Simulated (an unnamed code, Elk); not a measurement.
# Cost against accuracy in the optics of SnSe (model structure)

Settings are changed, step by step, from a base run on SnSe (model structure). The structure is a model built here, which may or may not match a known phase. The cell is first relaxed with the unnamed code.

Method: DFT, PBE, all-electron APW+lo, Dirac cores, scalar-relativistic bands, independent-particle optical response without local fields, in Elk 11.2.3 (patched build).

## 1. The structure

The cell holds 4 atoms: 2 Sn and 2 Se. Its edges and angles: a = 4.692 Å, b = 4.092 Å, c = 29.764 Å, α = 90.0°, β = 90.0°, γ = 90.0°. All Ge replaced by Sn in a single layer of GeSe. Vacuum lies along c. The height across the vacuum is the one that the program set for its solve, not the one typed.

## 2. Relaxation

Spectra hang on bond lengths, so the cell is first brought to its minimum.

This step: DFT, PBE, plane-wave PAW, default files, scalar-relativistic, relaxation (unnamed code).

Input file input.yaml:

```yaml
crystal:
  lattice:
    - [4.692075, 0.0, 0.0]
    - [0.0, 4.092175, 0.0]
    - [0.0, 0.0, 18.78382]
  atoms:
    - { symbol: Sn, position: [0.891, 0.0, 0.57938127] }
    - { symbol: Sn, position: [0.391, 0.5, 0.42061873] }
    - { symbol: Se, position: [0.0, 0.0, 0.43723341] }
    - { symbol: Se, position: [0.5, 0.5, 0.56276659] }
  periodic: [true, true, false]
kpoints:
  mp_grid: { grid: [5, 6, 1] }
scf:
  occupations: { method: fermi_dirac, width: 0.05 }
hamiltonian:
  xc: pbe
output:
  forces: true
  stress: true
relax:
  f_tol: 0.02
  max_steps: 50
  cell: {}
```

Run with:

```sh
$ dft run input.yaml --threads 2 --pin off --max-ram 5120MiB --backend cpu --events-out ev --progress --plain --runs-dir out
```

Numbers of over 12 decimals in the logs are rounded to 6 here.

Log:

```text
[...]
F+E_penalty+E_count = -22988.15458763 eV   max|allowed force component| = 1.958e-3 eV/Å   (the final SCF, on the basis selected at the relaxed cell)
  cell:  # Å, volume = 563.5847 Å³
    - [4.414622, 0.0, 0.0]
    - [0.0, 4.289133, 0.0]
    - [0.0, 0.0, 29.764334]
  atoms:
    - { symbol: Sn, position: [0.916634, 0, 0.361833] }
    - { symbol: Sn, position: [0.416634, 0.500000, 0.269252] }
    - { symbol: Se, position: [-0.025634, 0, 0.270605] }
    - { symbol: Se, position: [0.474366, 0.500000, 0.360480] }
[key lines of the parts left out:]
SCF converged after 7 iterations
Free energy (F): -22988.154588 eV
Fermi energy:    -3.871337 eV
P = ½ c Tr σ = -0.0009 N/m
```

Run time: 44 s. Hardware: 2 threads of Intel Xeon 6975P-C (Granite Rapids), shared host; peak memory 0.81 GiB; 86 s of CPU time.

With the open boundary the program solves in a cell lengthened to 29.8 Å along the normal; volumes below are of that cell.

Step by step:

```csv
step,energy less that of the first step (eV),largest force component (eV/Å),volume (Å³)
1,0.0000,0.2218,571.50
2,-0.0290,0.1982,578.11
3,-0.0016,0.2064,582.04
4,-0.0441,0.0317,578.17
5,-0.0581,0.0420,571.18
6,-0.0646,0.0429,560.09
7,-0.0661,0.0080,564.17
8,-0.0663,0.0020,563.58
9*,-0.0662,0.0020,563.58
```

Relaxation steps marked * repeat the geometry before them on a plane-wave basis chosen anew for their cell, so energy and pressure can jump there. Relaxation step 3 was tried and not accepted.

Forces are held to the 4 operations that the run works with; a distortion that breaks them can't arise in this run.

```csv
cell as run,before,after,change
a (Å),4.692,4.415,-5.9 %
b (Å),4.092,4.289,+4.8 %
```

The atoms that moved most (Å, along periodic axes as changes of fractional coordinates times the final cell, across vacuum about the mean position):

```csv
atom,dx,dy,dz,length
Se3,-0.113,0.000,-0.159,0.195
Se4,-0.113,0.000,0.159,0.195
Sn2,0.113,0.000,0.113,0.160
Sn1,0.113,0.000,-0.113,0.160
```

The relaxed structure:

```cif
data_structure
_symmetry_space_group_name_H-M 'P 1'
_symmetry_Int_Tables_number 1
_cell_length_a 4.4146
_cell_length_b 4.2891
_cell_length_c 29.7643
_cell_angle_alpha 90.000
_cell_angle_beta 90.000
_cell_angle_gamma 90.000
_cell_volume 563.58
loop_
_atom_site_label
_atom_site_type_symbol
_atom_site_fract_x
_atom_site_fract_y
_atom_site_fract_z
_atom_site_occupancy
Sn1 Sn 0.91663 0.00000 0.36183 1
Sn2 Sn 0.41663 0.50000 0.26925 1
Se3 Se 0.97437 0.00000 0.27060 1
Se4 Se 0.47437 0.50000 0.36048 1
```

The relaxation ends with a largest force component of 0.0020 eV/Å.

## 3. Ground state

The self-consistent density comes first; it also tells whether there is a gap, which decides the occupations and the need for a Drude term.

This step: DFT, PBE, all-electron APW+lo, Dirac cores, scalar-relativistic bands, ground state (Elk 11.2.3 (patched build)).

The cell differs from the one that the last finished run ended in (c 29.764 → 18.784 Å).

Input file elk.in:

```
tasks
  0
  120

xctype
  20

nempty
  12

lorbcnd
  .true.

rgkmax
  7.0

swidth
  0.0018375

maxscl
  100

epsengy
  1e-05

sppath
  './'

avec
  8.342425994435 0.000000000000 0.000000000000
  0.000000000000 8.105286446635 0.000000000000
  0.000000000000 0.000000000000 35.496275374268

atoms
  2
  'Sn.in'
  2
  0.916633929700 0.000000000000 0.573350775700   0.000 0.000 0.000
  0.416633929700 0.500000000000 0.426649224300   0.000 0.000 0.000
  'Se.in'
  2
  0.974366070300 1.000000000000 0.428793361400   0.000 0.000 0.000
  0.474366070300 0.500000000000 0.571206638600   0.000 0.000 0.000

ngridk
  7 8 1

vkloff
  0.5000 0.5000 0.0000
```

Run with:

```sh
$ OMP_NUM_THREADS=2 elk
```

Log:

```text
┌─────────────────────────┐
│ Elk code version 11.2.3 │
└─────────────────────────┘

All units are atomic (Hartree, Bohr, etc.)

┌─────────────────────────────────────────────────┐
│ Ground-state run starting from atomic densities │
└─────────────────────────────────────────────────┘

Lattice vectors :
   8.342425994       0.000000000       0.000000000
   0.000000000       8.105286447       0.000000000
   0.000000000       0.000000000       35.49627537

Reciprocal lattice vectors :
  0.7531604489       0.000000000       0.000000000
[...]
valence                     :    72.00000000
 interstitial                :    7.167692201
 muffin-tins (core leakage)
  species : 1 (Sn)
[...]
species : 2 (Se)
   atom 1                    :    32.45150135     (  0.5790395526E-04)
   atom 2                    :    32.45150135     (  0.5790395526E-04)
 total in muffin-tins        :    160.8323078
 total calculated charge     :    168.0002199
 total charge                :    168.0000000
 error                       :   0.2198804710E-03

┌──────────────────────────────┐
│ Self-consistent loop stopped │
└──────────────────────────────┘

Wrote STATE.OUT
[key lines of the parts left out:]
total energy                :     -17218.685107638
```

Numbers from this step:

```
total energy           : -17219 Ha
Fermi energy           : -1.040 eV
DOS at the Fermi level : 3.85e-6 states/eV/cell
gap on the k-mesh      : 1.471 eV
direct gap on the mesh : 1.526 eV
```

There is a gap, 1.47 eV on this mesh (points off the mesh can give less), so no carriers' term is needed.

## 4. Independent particles

With the density converged, the vertical transitions are summed over the zone.

This step: DFT, PBE, all-electron APW+lo, Dirac cores, scalar-relativistic bands, independent-particle optical response without local fields (Elk 11.2.3 (patched build)).

Edit elk.in of step 3 so:

```diff
@@ -1,4 +1,7 @@
 tasks
-  0
-  120
+  121
+
+optcomp
+  1 1
+  3 3
 
@@ -17,9 +20,7 @@
 swidth
-  0.0018375
+  0.0036749
 
-maxscl
-  100
-
-epsengy
-  1e-05
+wplot
+  400 100 0
+  0.0 0.91873
```

Run with:

```sh
$ OMP_NUM_THREADS=2 elk
```

Log:

```text
┌─────────────────────────────────┐
│ Elk code version 11.2.3 started │
└─────────────────────────────────┘

Info(readinput): the functional depends on the density's gradient
 muffin-tin radial points multiplied by    2.00000
 (not where nrmtscf is given)

┌────────────────────┐
│ Current task : 121 │
└────────────────────┘

Info(findsymcrys): atomic basis shift (lattice) :
  0.8336607030E-01   0.000000000      0.4266492243
See GEOMETRY.OUT for new atomic positions

Info(dielectric):
 dielectric tensor written to EPSILON_ij.OUT
 optical conductivity written to SIGMA_ij.OUT
 for components
  i = 1, j = 1
  i = 3, j = 3

┌──────────────────┐
│ Elk code stopped │
└──────────────────┘
```

Read-outs, printed or worked out from the files:

* static polarisability along x: 10.44 Å

The absorbance of the free sheet, E ∥ x has structure finer than the step of the table below, so its rows give means over 0.5 eV, whole bins alone (the curve runs from 0 to 15.4 eV). Peaks (eV: height): 1.56: 14.8, 2.00: 29.5, 3.19: 21.6, 4.19: 11.6, 6.50: 10.4, 7.69: 10.1.

Sum at mesh points, not converged in k; values under the direct gap are tails of Lorentzian lines. Table of absorbance of the free sheet, E ∥ x by photon energy; means over each step:

```csv
photon energy (eV),"absorbance of the free sheet, E ∥ x (%)"
0.5,0.100
1.0,0.777
1.5,9.09
2.0,18.8
2.5,13.1
3.0,18.7
3.5,11.9
4.0,9.23
4.5,6.66
5.0,6.33
5.5,5.98
6.0,5.08
6.5,8.02
7.0,5.73
7.5,8.66
8.0,8.59
8.5,7.19
9.0,6.22
9.5,4.74
10.0,4.44
10.5,4.02
11.0,3.97
11.5,3.38
12.0,2.87
12.5,2.44
13.0,2.27
13.5,2.18
14.0,2.06
14.5,1.85
15.0,2.00
```

## 5. RPA with local fields

The induced potential is part of this response.

This step: DFT, PBE, all-electron APW+lo, Dirac cores, scalar-relativistic bands, RPA, optical limit (Elk 11.2.3 (patched build)).

Edit elk.in of step 4 so:

```diff
@@ -1,3 +1,9 @@
 tasks
-  121
+  320
+
+fxctype
+  1
+
+gmaxrf
+  2
```

Run with:

```sh
$ OMP_NUM_THREADS=2 elk
```

Log:

```text

```

The run was cut off at its time limit.

## 6. Broadening, 0.05 eV

The broadening is typed; it stands in for lifetimes and for the finite mesh, and it sets peak heights.

This step: DFT, PBE, all-electron APW+lo, Dirac cores, scalar-relativistic bands, independent-particle optical response without local fields (Elk 11.2.3 (patched build)).

Edit elk.in of step 5 so:

```diff
@@ -1,9 +1,3 @@
 tasks
-  320
-
-fxctype
-  1
-
-gmaxrf
-  2
+  121
 
@@ -26,3 +20,3 @@
 swidth
-  0.0036749
+  0.0018375
```

Run with:

```sh
$ OMP_NUM_THREADS=2 elk
```

Log:

```text
┌─────────────────────────────────┐
│ Elk code version 11.2.3 started │
└─────────────────────────────────┘

Info(readinput): the functional depends on the density's gradient
 muffin-tin radial points multiplied by    2.00000
 (not where nrmtscf is given)

┌────────────────────┐
│ Current task : 121 │
└────────────────────┘

Info(findsymcrys): atomic basis shift (lattice) :
  0.8336607030E-01   0.000000000      0.4266492243
See GEOMETRY.OUT for new atomic positions

Info(dielectric):
 dielectric tensor written to EPSILON_ij.OUT
 optical conductivity written to SIGMA_ij.OUT
 for components
  i = 1, j = 1
  i = 3, j = 3

┌──────────────────┐
│ Elk code stopped │
└──────────────────┘
```

Numbers from this step:

```
static polarisability along x : 10.46 Å
```

The absorbance of the free sheet has structure finer than the step of the table below, so its rows give means over 0.5 eV, whole bins alone (the curve runs from 0 to 15.4 eV). Peaks (eV: height): base run 1.56: 14.8, 2.00: 29.5, 3.19: 21.6, 4.19: 11.6, 6.50: 10.4, 7.69: 10.1; broadening, 0.05 eV 1.56: 20.6, 2.00: 38.5, 2.50: 17.8, 2.75: 23.8, 3.25: 26.4, 4.25: 14.4, 6.50: 14.7.

The runs together. The absorbance of the free sheet by photon energy; means over each step:

```csv
photon energy (eV),base run (%),"broadening, 0.05 eV (%)"
0.5,0.100,0.0505
1.0,0.777,0.403
1.5,9.09,9.03
2.0,18.8,18.3
2.5,13.1,12.2
3.0,18.7,19.6
3.5,11.9,11.1
4.0,9.23,9.34
4.5,6.66,6.00
5.0,6.33,6.25
5.5,5.98,5.92
6.0,5.08,4.77
6.5,8.02,8.38
7.0,5.73,5.12
7.5,8.66,8.95
8.0,8.59,8.61
8.5,7.19,7.22
9.0,6.22,6.13
9.5,4.74,4.70
10.0,4.44,4.42
10.5,4.02,3.92
11.0,3.97,3.93
11.5,3.38,3.36
12.0,2.87,2.87
12.5,2.44,2.34
13.0,2.27,2.19
13.5,2.18,2.17
14.0,2.06,2.03
14.5,1.85,1.78
15.0,2.00,2.01
```

The static polarisability hardly moves (10.44 to 10.46 Å).

## 7. What came out

| Quantity | Value |
| --- | --- |
| static polarisability along x | 10.4 Å |

**Reading.** The static polarisability changes by under 1 % in “broadening, 0.05 eV”. On the mesh the gap is 1.47 eV and the least direct gap 1.53 eV, so on this mesh the band edges lie at different points. Excitons and phonon-assisted transitions are missing, and so are local fields; PBE gaps are as a rule too small, which pulls the onset down and the polarisability up. Spin-orbit coupling is left out although heavy atoms are present. The curves end at 15 eV, about where the summed bands run out. In the base run the cell is 18.8 Å high, and the in-plane polarisability is (ε − 1) times that height over 4π; a run in another cell uses its own height. In the base run the sum runs over mesh points 0.20 Å⁻¹ apart with no interpolation, so peaks are partly noise of the mesh and static values carry its error. The mesh is shifted off Γ, so gaps read from it can miss the band edges. Besides steps told in other documents, this task had 4 steps that ran out of time; those not told in a step above aren't shown.

[Machine, clock and banner lines and Python warnings are left out of the logs.]

[Logs are printed without paths, hosts, clocks, repeated set-up lines and the standing remarks that a program may print on its own settings, such as how far it seeks lower states.]

[Hosts, paths, dates, database ids (printed as entryN), source tags and the programs' standing remarks are cut or masked in the printed files.]
